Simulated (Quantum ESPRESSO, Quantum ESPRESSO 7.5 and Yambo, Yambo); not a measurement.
# Excitons of CuI (Marshite): kernels and approximations

How far does the k mesh set the exciton binding of CuI (Marshite)?

Program: Quantum ESPRESSO 7.5 and Yambo 5.3.0. Level of theory: PBE and many-body steps on it, plane waves. Results are calculated unless marked as measured.

The database entry behind the starting cell differs from later determinations by our own check (about 0.15 % long (mineral sample)), so it need not match the best structure at ambient conditions.

In doubt: a PseudoDojo file used here is known to give poor structures and forces, which bears on pressures, cells, forces and phonons.

### Step 1. The starting structure

It takes space group F-43m (No. 216, cubic). Conventional cell: a = 6.063 Å, b = 6.063 Å, c = 6.063 Å, α = 90.00°, β = 90.00°, γ = 90.00°. Nearest to Cu lie 4 I at 2.63 Å. I has 4 Cu at 2.63 Å nearest. Farther neighbours and most contacts between anions are not listed.

Structure file:

```cif
data_structure
_symmetry_space_group_name_H-M 'F-43m'
_symmetry_Int_Tables_number 216
_cell_length_a 6.0630
_cell_length_b 6.0630
_cell_length_c 6.0630
_cell_angle_alpha 90.000
_cell_angle_beta 90.000
_cell_angle_gamma 90.000
_cell_volume 222.88
loop_
_atom_site_label
_atom_site_type_symbol
_atom_site_symmetry_multiplicity
_atom_site_Wyckoff_symbol
_atom_site_fract_x
_atom_site_fract_y
_atom_site_fract_z
_atom_site_occupancy
Cu1 Cu 4 d 0.25000 0.25000 0.75000 1
I1 I 4 a 0.00000 0.00000 0.00000 1
```

The cell and positions come from the Crystallography Open Database and are kept as given unless a step says otherwise. Spin-orbit coupling is left out unless a step names it.

### Step 2. Empty states on the mesh, 4×4×4 mesh, 104 bands

This step: Quantum ESPRESSO 7.5; DFT, PBE, plane waves, norm-conserving pseudopotentials.

The sums over transitions need many empty states on a uniform mesh; this step solves for them.

The input, pw.in:

```
&control
  calculation = 'nscf'
  prefix = 'x'
  outdir = 'o'
  pseudo_dir = 'pseudo'
/
&system
  ibrav = 0
  nat = 2
  ntyp = 2
  ecutwfc = 84.0
  nbnd = 104
  force_symmorphic = .true.
/
&electrons
  conv_thr = 1e-9
  electron_maxstep = 80
  diago_full_acc = .true.
  diago_thr_init = 5e-6
/
ATOMIC_SPECIES
  Cu 63.546 Cu.upf
  I 126.9 I.upf
CELL_PARAMETERS angstrom
  0.0000000000 3.0315000000 3.0315000000
  3.0315000000 -0.0000000000 3.0315000000
  3.0315000000 3.0315000000 0.0000000000
ATOMIC_POSITIONS crystal
  Cu 0.2500000000 0.2500000000 0.2500000000
  I 0.0000000000 0.0000000000 0.0000000000
K_POINTS automatic
  4 4 4 0 0 0
```

Launch:

```bash
$ OMP_NUM_THREADS=1 mpirun -n 8 pw.x -nk 4 -in pw.in > pw.out
```

Output:

```text
Program PWSCF v.7.5 starts

     This program is part of the open-source Quantum ESPRESSO suite
     for quantum simulation of materials; please cite
         "P. Giannozzi et al., J. Phys.:Condens. Matter 21 395502 (2009);
         "P. Giannozzi et al., J. Phys.:Condens. Matter 29 465901 (2017);
         "P. Giannozzi et al., J. Chem. Phys. 152 154105 (2020);
     in publications or presentations arising from this work. More details at

     Atomic positions and unit cell read from directory:
     o/x.save/

     Message from routine setup:
[...]
-167.0560-113.9828-113.9828-113.9828-102.3482 -59.7749 -59.7748 -59.7748
[...]
64.8545  65.6623  65.6623  65.8233  66.2807  66.2807  67.4687  69.1827
    69.1827  71.7981  71.7981  71.9626  74.0023  74.0023  75.0672  75.2044

          k = 0.3536 0.0000 0.0000 (  4865 PWs)   bands (ev):

     [... further k-points ...]

     highest occupied, lowest unoccupied level (ev):     9.1591   10.2556

     XML data file, pseudopotentials, collected wavefunctions

=------------------------------------------------------------------------------=
   JOB DONE.
=------------------------------------------------------------------------------=
```

Run time: 5.4 s. Hardware: 8 MPI ranks of Arm Neoverse V2, shared host; peak memory 0.55 GiB; 43 s of CPU time.

Numbers from this step:

```
gap                                                           : 1.096 eV
k of the valence top                                          : 0, 0, 0
k of the conduction bottom                                    : 0, 0, 0
least direct gap                                              : 1.096 eV
k points computed                                             : 8
lowest point of the top converged band, above the valence top : 64.6673 eV
```

On this mesh the gap is 1.096 eV.

The density comes from a self-consistent run that is not shown.

### Step 3. Conversion and set-up

This step: Yambo 5.3.0; conversion and set-up on PBE, plane waves, norm-conserving pseudopotentials.

The states are converted to the many-body program's format and the q mesh is built.

Launch:

```bash
$ (cd o/x.save; p2y > p2y.log; mv SAVE ../..); yambo > setup.log
```

Output:

```text
 Yambo, version 5.3.0

 [02] CORE Variables Setup
 =========================

  [02.01] Unit cells
  ==================

  Cell kind             :  FCC
  Atoms in the cell     :  Cu  I
  number of Cu atoms    :  1
  number of I  atoms    :  1

  List of atomic masses
  Mass of Cu    :  63.54600
  Mass of I     :  126.9000

  List of atomic coordinates    : [cc]
  Cu1       :  2.864352  2.864352  2.864352  order 1
  I1       :  0.000000  0.000000  0.000000  order 2

  Alat factors          :  5.728705  5.728705  5.728705 [a.u.]
  Direct lattice volume :  376.0099 [a.u.]
[...]
==========================================

 IBZ Q-points                                      :   8
 BZ  Q-points                                      :   64

 K/Q-points units:
 rlu = crystal or reduced units; cc = cartesian coordinates; iku = interal k-units

 Q [1]          [rlu]:  0.000000  0.000000  0.000000
 Q [2]          [rlu]:  0.42768E-17  0.42768E-17  0.25000
 Q [3]          [rlu]: -0.85536E-17 -0.85536E-17 -0.50000
[...]
Q [7]          [rlu]:  0.72444E-17 -0.50000     -0.50000
 Q [8]          [rlu]:  0.250000 -0.500000 -0.250000

  [03.01] X indexes
  =================

   [03.01.01] Sigma indexes
   ========================

 [06] Game Over & Game summary
```

### Step 4. Screening and self-energy, 4×4×4 mesh, 104 bands, screening to 129.3 eV

G0W0 replaces the xc potential by the self-energy, built once from these orbitals. Only a window of levels is corrected, while the sums run over the empty bands that the input names.

This step: G0W0 on PBE, plane waves, norm-conserving pseudopotentials.

The input, gw1.in:

```
HF_and_locXC
gw0
dyson
ppa
em1d
rim_cut
RandQpts= 1000000
RandGvec= 1 RL
EXXRLvcs= 84 Ry
VXCRLvcs= 336 Ry
Chimod= "HARTREE"
% BndsRnXp
 1 | 104 |
%
NGsBlkXp= 9.5 Ry
% LongDrXp
 1 | 1 | 1 |
%
% GbndRnge
 1 | 104 |
%
DysSolver= "n"
ExtendOut
PPAPntXp= 27.21138 eV
% QPkrange
 1 | 1 | 21 | 24 |
%
```

Launch:

```bash
$ OMP_NUM_THREADS=1 mpirun -n 8 yambo -F gw1.in -J gw1 -C gw1 > gw1.log
```

Output:

```text
 Yambo, version 5.3.0

 [02] CORE Variables Setup
 =========================

  [... cell, symmetries and grids as in the set-up ...]

  [02.05] Energies & Occupations
  ==============================

  [X] === General ===
  [X] Electronic Temperature                        :  0.000000  0.000000 [eV K]
  [X] Bosonic    Temperature                        :  0.000000  0.000000 [eV K]
  [X] Finite Temperature mode                       : no
  [X] El. density                                   :  0.78968E+24 [cm-3]
[...]
Sx RL components                                 :   4957

   QP @ state[ 1 ] K range                          :  1  1
   QP @ state[ 1 ] b range                          :  21  24
   GF energies kind                                 : Perdew, Burke & Ernzerhof(X)+Perdew, Burke & Ernzerhof(C)
   GF WF`s kind                                     : Perdew, Burke & Ernzerhof(X)+Perdew, Burke & Ernzerhof(C)
   Xs energies kind                                 : Perdew, Burke & Ernzerhof(X)+Perdew, Burke & Ernzerhof(C)
   Xs WF`s kind                                     : Perdew, Burke & Ernzerhof(X)+Perdew, Burke & Ernzerhof(C)

 [11] Game Over & Game summary
```

Numbers from this step:

```yaml
g0w0_gap_on_the_points_computed: 1.646 eV
starting_gap_on_the_mesh: 1.096 eV
k_of_the_valence_top: 0, 0, 0
k_of_the_conduction_bottom: 0, 0, 0
least_direct_g0w0_gap_on_the_computed_points: 1.646 eV
```

The gap on the mesh goes from 1.10 eV to 1.65 eV, a correction of +0.55 eV.

The gap opens by 0.550 eV; the next steps shift the empty bands rigidly by 0.550 eV.

### Step 5. Empty states on the mesh, 4×4×4 mesh, 35 bands

This step: Quantum ESPRESSO 7.5; DFT, PBE, plane waves, norm-conserving pseudopotentials.

pw.in: that of step 2 with these lines changed.

```diff
@@ -11,3 +11,3 @@
   ecutwfc = 84.0
-  nbnd = 104
+  nbnd = 35
   force_symmorphic = .true.
```

Launch:

```bash
$ OMP_NUM_THREADS=1 mpirun -n 8 pw.x -nk 4 -in pw.in > pw.out
```

Output:

```text
[banner, memory and clock lines left out]
Program PWSCF v.7.5 starts

     Atomic positions and unit cell read from directory:
     o/x.save/

     Message from routine setup:
     using ibrav=0 with symmetry is DISCOURAGED, use correct ibrav instead

     bravais-lattice index     =            0
     lattice parameter (alat)  =       8.1016  a.u.
     unit-cell volume          =     376.0099 (a.u.)^3
     number of atoms/cell      =            2
     number of atomic types    =            2
     number of electrons       =        44.00
[...]
-167.0560-113.9828-113.9828-113.9828-102.3482 -59.7748 -59.7748 -59.7748
[...]
25.7431  25.7431  26.2193

          k =-0.3536-0.3536 0.3536 (  4910 PWs)   bands (ev):

  -167.0560-113.9828-113.9828-113.9828-102.3482 -59.7749 -59.7748 -59.7748
[...]
5.5201   7.3476   7.3476   7.3927   8.4519   8.4519  11.2833  14.5729
    14.5729  16.5313  18.2308  20.1427  20.1427  21.3819  21.3819  21.6105
    26.1143  27.3907  27.3907

          k = 0.3536 0.0000 0.0000 (  4865 PWs)   bands (ev):

     [... further k-points ...]

     highest occupied, lowest unoccupied level (ev):     9.1591   10.2556

     XML data file, pseudopotentials, collected wavefunctions
```

Wall time 1.7 s (8 MPI ranks); peak memory 0.05 GiB.

This step gave:

| Property | Result |
| --- | --- |
| gap | 1.096 eV |
| k of the valence top | 0, 0, 0 |
| k of the conduction bottom | 0, 0, 0 |
| least direct gap | 1.096 eV |
| k points computed | 8 |
| lowest point of the top converged band, above the valence top | 16.94 eV |

On this mesh the gap is 1.096 eV.

### Step 6. Conversion and set-up

This step: Yambo 5.3.0; conversion and set-up on PBE, plane waves, norm-conserving pseudopotentials.

Launch:

```bash
$ (cd o/x.save; p2y > p2y.log; mv SAVE ../..); yambo > setup.log
```

Output:

```text
 Yambo, version 5.3.0

 [02] CORE Variables Setup
 =========================

  [02.01] Unit cells
  ==================

  Cell kind             :  FCC
  Atoms in the cell     :  Cu  I
  number of Cu atoms    :  1
  number of I  atoms    :  1

  List of atomic masses
  Mass of Cu    :  63.54600
  Mass of I     :  126.9000

  List of atomic coordinates    : [cc]
  Cu1       :  2.864352  2.864352  2.864352  order 1
  I1       :  0.000000  0.000000  0.000000  order 2

  Alat factors          :  5.728705  5.728705  5.728705 [a.u.]
  Direct lattice volume :  376.0099 [a.u.]
[...]
==========================================

 IBZ Q-points                                      :   8
 BZ  Q-points                                      :   64

 K/Q-points units:
 rlu = crystal or reduced units; cc = cartesian coordinates; iku = interal k-units

 Q [1]          [rlu]:  0.000000  0.000000  0.000000
 Q [2]          [rlu]:  0.42768E-17  0.42768E-17  0.25000
 Q [3]          [rlu]: -0.85536E-17 -0.85536E-17 -0.50000
[...]
Q [7]          [rlu]:  0.72444E-17 -0.50000     -0.50000
 Q [8]          [rlu]:  0.250000 -0.500000 -0.250000

  [03.01] X indexes
  =================

   [03.01.01] Sigma indexes
   ========================

 [06] Game Over & Game summary
```

[end of part 1 of 4]

[Paths, hosts, dates, memory and timing lines, banners, echoed tables and standing remarks are left out of the program output.]

[Logs are printed without paths, hosts, clocks, repeated set-up lines and the standing remarks that a program may print on its own settings, such as how far it seeks lower states.]

[Runs of the session that timed out or met a known fault of the program may be left out.]

[Hosts, paths, dates, database ids (printed as entryN), source tags and the programs' standing remarks are cut or masked in the printed files.]
